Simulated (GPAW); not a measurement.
# CuI (P4/nmm): G0W0 with GPAW, start to end

How does a plane-wave GW calculation on CuI (P4/nmm) run from the first input to the gap?

Calculated with GPAW 26.7.0; LDA and many-body steps on it, plane waves.

**1. Starting point**

The structure is tetragonal, space group P4/nmm (No. 129). Conventional cell: a = 4.090 Å, b = 4.090 Å, c = 6.551 Å, α = 90.00°, β = 90.00°, γ = 90.00°. Nearest to Cu lie 4 I at 2.65 Å and 4 Cu at 2.89 Å. Nearest to I lie 4 Cu at 2.65 Å. Farther neighbours and most contacts between anions are not listed.

The cell and positions are those that the Materials Project relaxed with its own functionals (PBE, PBE+U or r2SCAN), kept fixed. This is not the form that CuI usually takes at ambient conditions. Spin-orbit coupling is left out unless a step names it.

**2. Ground state**

This step: GPAW 26.7.0; DFT, LDA, plane waves, PAW.

The ground-state density comes first.

File run.py:

```python
import json
import numpy as np
from gpaw.mpi import world
from ase import Atoms
from gpaw import GPAW, PW, FermiDirac

atoms = Atoms(['Cu', 'Cu', 'I', 'I'],
    cell=[[4.0901961900, 0.0000000000, 0.0000000000],
      [0.0000000000, 4.0901961900, 0.0000000000],
      [0.0000000000, 0.0000000000, 6.5514580400]],
    scaled_positions=[[0.5000000000, 0.5000000000, 0.0000000000],
      [0.0000000000, 0.0000000000, 0.0000000000],
      [0.5000000000, 0.0000000000, 0.2569656400],
      [0.0000000000, 0.5000000000, 0.7430343600]],
    pbc=(True, True, True))
calc = GPAW(mode=PW(600),
    xc='LDA',
    kpts={'size': (6, 6, 4), 'gamma': True},
    occupations=FermiDirac(0.001),
    nbands=-8,
    convergence={'density': 1e-6, 'bands': -3},
    maxiter=100,
    txt='gs.txt')
atoms.calc = calc
res = {'energy': atoms.get_potential_energy()}
kpts = calc.get_ibz_k_points()
res['kpts'] = kpts
res['eigenvalues'] = [calc.get_eigenvalues(kpt=k) for k in range(len(kpts))]
res['n_electrons'] = calc.get_number_of_electrons()
calc.write('gs.gpw')

if world.rank == 0:
    with open('result.json', 'w') as f:
        json.dump(res, f, default=lambda x: x.tolist())
```

Run with:

```
> mpirun -n 4 gpaw python run.py
```

Numbers of over 12 decimals in the logs are rounded to 6 here.

Output:

```text
__  _  _
 | _ |_)|_||  |
 |__||  | ||/\| - 26.7.0

Input parameters:
  mode=PW(ecut=600.0),
  convergence={'density': 1e-06, 'bands': -3},
  kpts=MonkhorstPack(size=(6, 6, 4), gamma=True),
  maxiter=100,
  nbands=-8,
  occupations=Occupations(name='fermi-dirac', width=0.001, fixmagmom=False),
  xc=XC(name='LDA')
  [... matrices ...]
Diagonalizing LCAO Hamiltonian
Converting LCAO to pw mode
    .---------.
   /|         |
  / |         |
 *  |         |
 |I |         |
 |  |         |
 |  |         |
 |  |         |
 |  .---------.
 | /  I      /
 |/    Cu   /
 Cu--------*

Atoms  # Å, Bohr magnetons
|   | symbol |        x |        y |        z |    initial magnetic moments |
| 0 |     Cu | 2.045098 | 2.045098 | 0.000000 | ( 0.0000,  0.0000,  0.0000) |
| 1 |     Cu | 0.000000 | 0.000000 | 0.000000 | ( 0.0000,  0.0000,  0.0000) |
| 2 |      I | 2.045098 | 0.000000 | 1.683500 | ( 0.0000,  0.0000,  0.0000) |
| 3 |      I | 0.000000 | 2.045098 | 4.867958 | ( 0.0000,  0.0000,  0.0000) |

Unit cell  # Å
| periodic |        x |        y |        z |  lengths |    angles |
|      yes | 4.090196 | 0.000000 | 0.000000 | 4.090196 | 90.000000 |
|      yes | 0.000000 | 4.090196 | 0.000000 | 4.090196 | 90.000000 |
|      yes | 0.000000 | 0.000000 | 6.551458 | 6.551458 | 90.000000 |

Number of symmetries: 8
Symmetry operations  # r_c * U_cc + t_c -> r_c
|   | kind |            matrix            |
| 0 |  E   |  1, 0, 0,  0, 1, 0,  0, 0, 1 |
| 1 |  σ   |  1, 0, 0,  0,-1, 0,  0, 0, 1 |
| 2 |  C2  |  0, 1, 0,  1, 0, 0,  0, 0,-1 |
| 3 |  S4  |  0, 1, 0, -1, 0, 0,  0, 0,-1 |
| 4 |  S4  |  0,-1, 0,  1, 0, 0,  0, 0,-1 |
| 5 |  C2  |  0,-1, 0, -1, 0, 0,  0, 0,-1 |
| 6 |  σ   | -1, 0, 0,  0, 1, 0,  0, 0, 1 |
| 7 |  C2  | -1, 0, 0,  0,-1, 0,  0, 0, 1 |

BZ-sampling:
  Number of BZ points: 144
  Number of IBZ points: 30

  Monkhorst-Pack size: [6, 6, 4]
  Monkhorst-Pack shift: [0.083333, 0.083333, 0.125]

K-points  # in reciprocal-cell coordinates
|     |                                coordinates |     weight |
|   0 | (  0.00000000,   0.00000000,   0.00000000) | 0.00694444 |
|   1 | (  0.00000000,   0.00000000,   0.25000000) | 0.01388889 |
|   2 | (  0.00000000,   0.00000000,   0.50000000) | 0.00694444 |
|   3 | (  0.16666667,   0.00000000,   0.00000000) | 0.02777778 |
|   4 | (  0.16666667,   0.00000000,   0.25000000) | 0.05555556 |
|   5 | (  0.16666667,   0.00000000,   0.50000000) | 0.02777778 |
|   6 | (  0.16666667,   0.16666667,   0.00000000) | 0.02777778 |
|   7 | (  0.16666667,   0.16666667,   0.25000000) | 0.05555556 |
|   8 | (  0.16666667,   0.16666667,   0.50000000) | 0.02777778 |
|   9 | (  0.33333333,   0.00000000,   0.00000000) | 0.02777778 |
| ... |                                            |            |
|  29 | (  0.50000000,   0.50000000,   0.50000000) | 0.00694444 |

Plane wave coefficients: 3680
Cutoff: 600.0 eV

Spin-components: 1 (collinear spins)
Bands:           26
Projectors:      22
Spin-degeneracy: 2
Datatype:        complex128

  Storage: CPU
  Wave functions: 45_814_080 bytes (11_453_520 per core)
  Projectors: 42_289_920 bytes (10_572_480 per core)
  [... matrices ...]
Parallelization:
  kpt:    4
  domain: 1
  band:   1

Density:
  Valence electrons: 36.0
  Components: 1
  Grid points: [24 24 40]
  Charge: 0.0  # |e|

Potential:
  Grid points: [24 24 40]

species:
  Cu:
    name:    Copper
    Z:       29.0
    valence: 11
    core:    18
    charge:  0.0  # [|e|]
    compensation charges:
      type: gauss
      rc: 0.33  # [Å]
      lmax: 2
    cutoffs:
      filter: 2.06  # [Å]
      core: 2.43  # [Å]
    projectors
    | kind |    occ | energy [eV] | rcut [Å] |
    |   4s |  1.000 |      -4.857 |    1.164 |
    |   4p |  0.000 |      -0.783 |    1.164 |
    |   3d | 10.000 |      -5.324 |    1.058 |
    |    s |        |      22.354 |    1.164 |
    |    p |        |      26.429 |    1.164 |
    |    d |        |      21.887 |    1.058 |

    Using partial waves for Cu as LCAO basis

  I:
    name:    Iodine
    Z:       53.0
    valence: 7
    core:    46
    charge:  0.0  # [|e|]
    compensation charges:
      type: gauss
      rc: 0.37  # [Å]
      lmax: 2
    cutoffs:
      filter: 2.06  # [Å]
      core: 2.90  # [Å]
    projectors
    | kind |    occ | energy [eV] | rcut [Å] |
    |   5s |  2.000 |     -17.626 |    1.164 |
    |   5p |  5.000 |      -7.241 |    1.164 |
    |    s |        |       9.585 |    1.164 |
    |    p |        |      19.970 |    1.164 |
    |    d |        |       0.000 |    1.164 |

    Using partial waves for I as LCAO basis

Reference energy: -476669.164552  # eV

eigensolver:
  PPCG
  Converge bands: -3
  niter=2

density mixing:
  MSR1-Mixer
  Pratt-step length: 0.05
  Maximum mixing coefficient: 0.75
  Old densities: 10
  SVD Regularization: 0.005
  Good broyden scale: 1.0
  Trust region scale: 1.0
  Backstep threshold: 4.0
  History deletion threshold: 6.0
  Fourier metric: weight=20.0, sigma=0.015

occupation numbers:
  Fermi-Dirac:
    width: 0.0010  # eV

poisson solver:
  ecut: 4800.0  # eV

xc functional:
  name: None

Initialization done in: 1.213 s

convergence criteria:
- Maximum integral of absolute [dens]ity change: 1e-06 electrons / valence electron
- Maximum [total energy] change in last 3 cyles: 0.0005 eV / valence electron
- Maximum integral of absolute [eigenst]ate change: 4e-08 eV^2 / valence electron
maximum number of iterations: 100

SCF iterations
|iter     |     time |      energy | eigst |  dens |
|iter:   1|  |  -14.267524 | +0.93 |       |
|iter:   2|  |  -14.051582 | -0.31 | -1.27 |
|iter:   3|  |  -13.686713 | -0.92 | -1.33 |
|iter:   4|  |  -13.651450 | -2.12 | -1.79 |
|iter:   5|  |  -13.641710 | -2.77 | -2.02 |
|iter:   6|  |  -13.641513c| -4.77 | -2.86 |
|iter:   7|  |  -13.641509c| -5.51 | -3.58 |
|iter:   8|  |  -13.641509c| -6.65 | -4.01 |
|iter:   9|  |  -13.641509c| -7.58c| -4.75 |
|iter:  10|  |  -13.641509c| -7.98c| -5.30 |
|iter:  11|  |  -13.641509c| -8.34c| -5.93 |
|iter:  12|  |  -13.641509c| -8.53c| -6.20c|

Converged in 12 steps
SCF loop duration: 12.577 s (1.048 s/step)
Energy contributions relative to reference atoms: (reference = -476669.164552)
  [... matrices ...]
Energy contributions:
  Kinetic:          -1.935619
  Coulomb:           0.210879
  Zero:             -0.045775
  External:          0.000000
  Xc:              -11.870994
  Entropy:          -0.000000
  Spinorbit:         0.000000
  ----------------------------
  Free energy:     -13.641509
  Extrapolated:    -13.641509

dipole moment: (-28.863801, -28.863801, -28.012863)  # |e|*Ang

Fermi level: 5.392
Eigenvalues  # (at kpt = [0.000, 0.000, 0.000])
| band index |      eig [eV] | occ [0-2] |
|          0 |        -9.851 |     2.000 |
|        ... |               |           |
|         10 |         2.209 |     2.000 |
|         11 |         2.579 |     2.000 |
|         12 |         2.720 |     2.000 |
|         13 |         2.720 |     2.000 |
|         14 |         2.906 |     2.000 |
|         15 |         3.309 |     2.000 |
|         16 |         4.101 |     2.000 |
|         17 |         4.101 |     2.000 |
|         18 |         5.512 |     0.000 |
|         19 |         7.092 |     0.000 |
|         20 |         7.379 |     0.000 |
|         21 |         9.080 |     0.000 |
|         22 |         9.080 |     0.000 |
|         23 |         9.162 |     0.000 |
|         24 |        12.535 |     0.000 |
|         25 |        13.201 |     0.000 |

Gap: 1.411 eV
Transition (v -> c):
  (s=0, k=0, n=17, [0.00, 0.00, 0.00]) -> (s=0, k=0, n=18, [0.00, 0.00, 0.00])
No difference between direct/indirect transitions
# Writing to gs.gpw (mode='')
  [... matrices ...]
```

Wall time 16 s (4 MPI ranks of Arm Neoverse V1, shared host); peak memory 0.79 GiB; 62 s of CPU time.

Numbers from this step:

```
total energy               : -13.64 eV
gap                        : 1.411 eV
k of the valence top       : 0, 0, 0
k of the conduction bottom : 0, 0, 0
least direct gap           : 1.411 eV
```

The gap is direct, at Γ.

**3. Empty states on the mesh, 4×4×2 mesh, 97 bands**

The sums over transitions need many empty states on a uniform mesh; this step solves for them.

File run.py:

```python
import json
import numpy as np
from gpaw.mpi import world
from gpaw import GPAW

calc = GPAW('gs.gpw').fixed_density(kpts={'size': (4, 4, 2), 'gamma': True},
    nbands=113,
    convergence={'bands': 97},
    txt='nscf.txt')
calc.write('full.gpw', mode='all')
res = {}
kpts = calc.get_ibz_k_points()
res['kpts'] = kpts
res['eigenvalues'] = [calc.get_eigenvalues(kpt=k) for k in range(len(kpts))]
res['n_electrons'] = calc.get_number_of_electrons()

if world.rank == 0:
    with open('result.json', 'w') as f:
        json.dump(res, f, default=lambda x: x.tolist())
```

Run with:

```
> mpirun -n 4 gpaw python run.py
```

Output:

```text
Diagonalizing LCAO Hamiltonian
Converting LCAO to pw mode
convergence criteria:
- Maximum integral of absolute [eigenst]ate change: 4e-08 eV^2 / valence electron
maximum number of iterations: 100

SCF iterations
|iter     |     time |      energy | eigst |  dens |
|iter:   1|  |             | +4.03 |       |
|iter:   2|  |             | +2.66 |       |
|iter:   3|  |             | +1.64 |       |
[...]
|iter:  16|  |             | -6.89 |       |
|iter:  17|  |             | -7.32 |       |
|iter:  18|  |             | -7.73c|       |
SCF steps: 18
  __  _  _
 | _ |_)|_||  |
 |__||  | ||/\| - 26.7.0

Input parameters:
  mode=PW(ecut=600.0),
  convergence={'bands': 97},
  gpts=array([24, 24, 40]),
  kpts=MonkhorstPack(size=(4, 4, 2), gamma=True),
  maxiter=100,
  nbands=113,
  occupations=Occupations(name='fermi-dirac', width=0.001, fixmagmom=False),
  parallel={},
  xc=XC(name='LDA')
# Writing to full.gpw (mode='all')
  [... matrices ...]

timing:  # [seconds]
  Total: 0.051  # ━━━━━━━━━━━━━━━━━━━━━━━━━━━━━━━━━━━━━━━━━━━━━━━━━━━━━━━━━━━
```

Elapsed: 43 s, on 4 MPI ranks; peak memory 0.93 GiB; 2.9 min of CPU time.

Numbers from this step:

| Item | Value |
| --- | --- |
| gap | 1.411 eV |
| k of the valence top | 0, 0, 0 |
| k of the conduction bottom | 0, 0, 0 |
| least direct gap | 1.411 eV |
| k points computed | 12 |
| lowest point of the top converged band, above the valence top | 40.40 eV |

On this mesh the gap is 1.411 eV.

**4. Screening and self-energy, 4×4×2 mesh, 87 bands, screening to 50 eV**

Now the one-shot GW correction: screening in the RPA, then the self-energy of the levels asked for.

This step: G0W0 on LDA, plane waves, PAW.

File run.py:

```python
import json
import numpy as np
from gpaw.mpi import world
from gpaw.response.g0w0 import G0W0

gw = G0W0('full.gpw',
    filename='gw',
    kpts=[0],
    bands=(16, 20),
    ecut=50,
    nbands=87,
    integrate_gamma='WS',
    ppa=True)
gw.calculate()
res = {mode: {k: v for k, v in r.items() if k != 'sigma_eskwn'}
       for mode, r in gw.all_results.items()}

if world.rank == 0:
    with open('result.json', 'w') as f:
        json.dump(res, f, default=lambda x: x.tolist())
```

Run with:

```
> mpirun -n 4 gpaw python run.py
```

Output:

```text
Using integrator: PointIntegrator
FrequencyGridDescriptor(from 0.000+0.000j to 0.000+27.211j eV, 2 points)
Nonperiodic BCs:  [False False False]
Using integrator: PointIntegrator
FrequencyGridDescriptor(from 0.000+0.000j to 0.000+27.211j eV, 2 points)
Nonperiodic BCs:  [False False False]
  ___  _ _ _
 |   || | | |
 | | || | | |
 |__ ||_____|
 |___|

BZ k-points: Symmetries present (total): 8

  [... matrices ...]
32 k-points: 4 x 4 x 2 Monkhorst-Pack grid + [1/8,1/8,1/4]
12 k-points in the irreducible part of the Brillouin zone
       k-points in crystal coordinates                weights
   0:     0.00000000    0.00000000    0.00000000          1/32
   1:     0.00000000    0.00000000    0.50000000          1/32
   2:     0.25000000    0.00000000    0.00000000          4/32
   3:     0.25000000    0.00000000    0.50000000          4/32
   4:     0.25000000    0.25000000    0.00000000          4/32
   5:     0.25000000    0.25000000    0.50000000          4/32
   6:     0.50000000    0.00000000    0.00000000          2/32
   7:     0.50000000    0.00000000    0.50000000          2/32
   8:     0.50000000    0.25000000    0.00000000          4/32
   9:     0.50000000    0.25000000    0.50000000          4/32
          ...
  11:     0.50000000    0.50000000    0.50000000          1/32

Distributing spins, k-points and bands (1 x 1 x 4) over 4 processes
Number of blocks: 1

Quasi particle states:
k-points (IBZ indices): [0]
Band range: (16, 20)
  [... matrices ...]
Computational parameters:
Plane wave cut-off: 50 eV
Number of bands: 87
Coulomb cutoff: None
Broadening: 0.1 eV

fxc modes: GW
Kernel: RPA
Using Godby-Needs plasmon-pole approximation:
  Fitting energy: i*E0, E0 = 1.000 Hartree
Summing all q:

Calculating screened Coulomb potential
No Coulomb truncation
FrequencyGridDescriptor(from 0.000+0.000j to 0.000+27.211j eV, 2 points)
Removing empty qpoint cache files...

Calculating chi0 body with:
    Ground state adapter containing:
    Number of spins: 1
    Number of kpoints: 32
    Number of irreducible kpoints: 12
    Number of completely occupied states: 18
    Number of partially occupied states: 18
    Occupied states memory: 6.328125 M / cpu

    Linear response parametrization:
    q_c: [0.0, 0.0, 0.0]
    Number of frequency points: 2
    Planewave cutoff: 50.0
    Number of bands: 87
    Number of planewaves: 107
    Broadening (eta): 1e-06
    comm.size: 4
    kncomm.size: 4
    blockcomm.size: 1

    Memory estimate of potentially large arrays:
        chi0_wGG: 0.349396 M / cpu
Integrating chi0 body.

Symmetries of q_c:
    Direct symmetries (Uq -> q): 8
    Indirect symmetries (TUq -> q): 8
In total 16 allowed symmetries.

  [... matrices ...]
12 groups of equivalent kpoints. 62.5% reduction.

Integral kind: response function
Integrating chi0 head and wings.

Symmetries of q_c:
    Direct symmetries (Uq -> q): 8
    Indirect symmetries (TUq -> q): 8
In total 16 allowed symmetries.

  [... matrices ...]
12 groups of equivalent kpoints. 62.5% reduction.

Integral kind: response function wings

Calculating chi0 body with:
    Ground state adapter containing:
    Number of spins: 1
    Number of kpoints: 32
    Number of irreducible kpoints: 12
    Number of completely occupied states: 18
    Number of partially occupied states: 18
    Occupied states memory: 6.328125 M / cpu

    Linear response parametrization:
[... the further q-points ...]

Results:
f:      Occupation numbers
eps:     KS-eigenvalues [eV]
vxc:     KS vxc [eV]
exx:     Exact exchange [eV]
sigma:   Self-energies [eV]
dsigma:  Self-energy derivatives
Z:       Renormalization factors
qp:      QP-energies [eV]

k-point 0 (0): (0.000, 0.000, 0.000)                GW
band       f     eps     vxc     exx   sigma  dsigma       Z      qp
                                                                   GW
  16   1.000   4.101 -27.585 -32.602   4.387  -0.309   0.764   3.619
  17   1.000   4.101 -27.585 -32.602   4.386  -0.309   0.764   3.618
  18   0.000   5.512 -12.605  -8.031  -3.219  -0.221   0.819   6.622
  19   0.000   7.092 -16.229 -11.748  -3.101  -0.248   0.801   8.198
```

Run time: 40 s. Hardware: 4 MPI ranks; peak memory 1.2 GiB; 2.6 min of CPU time.

Numbers from this step:

| Property | Result |
| --- | --- |
| G0W0 gap on the points computed | 3.003 eV |
| least direct G0W0 gap on the computed points | 3.003 eV |
| Z at the valence top | 0.7639 |
| Z at the conduction bottom | 0.8192 |
| starting gap on the mesh | 1.411 eV |
| k of the valence top | 0, 0, 0 |
| k of the conduction bottom | 0, 0, 0 |

The gap on the mesh goes from 1.41 eV to 3.00 eV, a correction of +1.59 eV.

Limits: finite bands, cutoff and mesh; d shell near the gap, gap tends to lie low; no spin-orbit coupling; coarse k mesh. v1 is the top filled band, c1 the lowest empty one. The levels before and after the correction (eV, zero at the valence-band top of each column):

|  | conduction bottom | valence top |
| --- | --- | --- |
| Kohn-Sham | 1.41 | 0.00 |
| G0W0 | 3.00 | 0.00 |

|  | level | energy (eV) |
| --- | --- | --- |
| Kohn-Sham | Γ v2-v1 | 0.000 |
| Kohn-Sham | Γ c1 | 1.411 |
| Kohn-Sham | Γ c2 | 2.992 |
| G0W0 | Γ v2-v1 | 0.000 |
| G0W0 | Γ c1 | 3.003 |
| G0W0 | Γ c2 | 4.579 |

**5. Where the time went**

Times are wall times on 4 MPI ranks of Arm Neoverse V1, shared host, good to a factor of about two.

| step | time | share | memory (GiB) |
| --- | --- | --- | --- |
| ground state | 16 s | 16 % | 0.79 |
| empty states on the mesh | 43 s | 44 % | 0.93 |
| screening and self-energy | 40 s | 40 % | 1.2 |

**6. Summary of results**

| Quantity | Value |
| --- | --- |
| LDA gap | 1.41 eV, direct |
| G0W0 gap on the mesh | 3.00 eV |
| GW settings | 4×4×2 mesh, 87 bands, screening to 50 eV, Godby-Needs plasmon pole |
| known limits | not at the basis limit; d shell near the gap, gap tends to lie low; no spin-orbit coupling; coarse k mesh |

What this shows: G0W0 moves the gap on the mesh from 1.41 eV to 3.00 eV (+1.59 eV), with Z of 0.76 and 0.82 at the edges. Only 1 of the mesh's irreducible points was corrected, so a valley elsewhere could overtake. Bands and cutoff are finite, so the gap is not at the basis limit. The miss can reach some tenths of an eV and take either sign; the mesh is an error of its own. These stock PAW sets were not made for GW; the filled d or f shell of I lies in the frozen core, which bears on start and correction. In the G0W0 run levels were corrected at 1 k point alone, so a gap called «on the mesh» is the least over those, and an edge elsewhere would be missed. The 4×4×2 mesh is coarse for this cell, which bears on the long-range parts of exchange and screening. A d shell, filled or nearly so, lies near the gap. One-shot GW converges very slowly in bands there, not always from below, and on a semilocal start the gap tends to come out low; starts rich in exact exchange can overshoot instead. The many-body steps are scalar-relativistic: spin-orbit coupling is not in them.

[Paths, hosts, dates, memory and timing lines, banners, echoed tables and standing remarks are left out of the program output.]

[Logs are printed without paths, hosts, clocks, repeated set-up lines and the standing remarks that a program may print on its own settings, such as how far it seeks lower states.]

[Runs of the session that timed out or met a known fault of the program may be left out.]

[Hosts, paths, dates, database ids (printed as entryN), source tags and the programs' standing remarks are cut or masked in the printed files.]
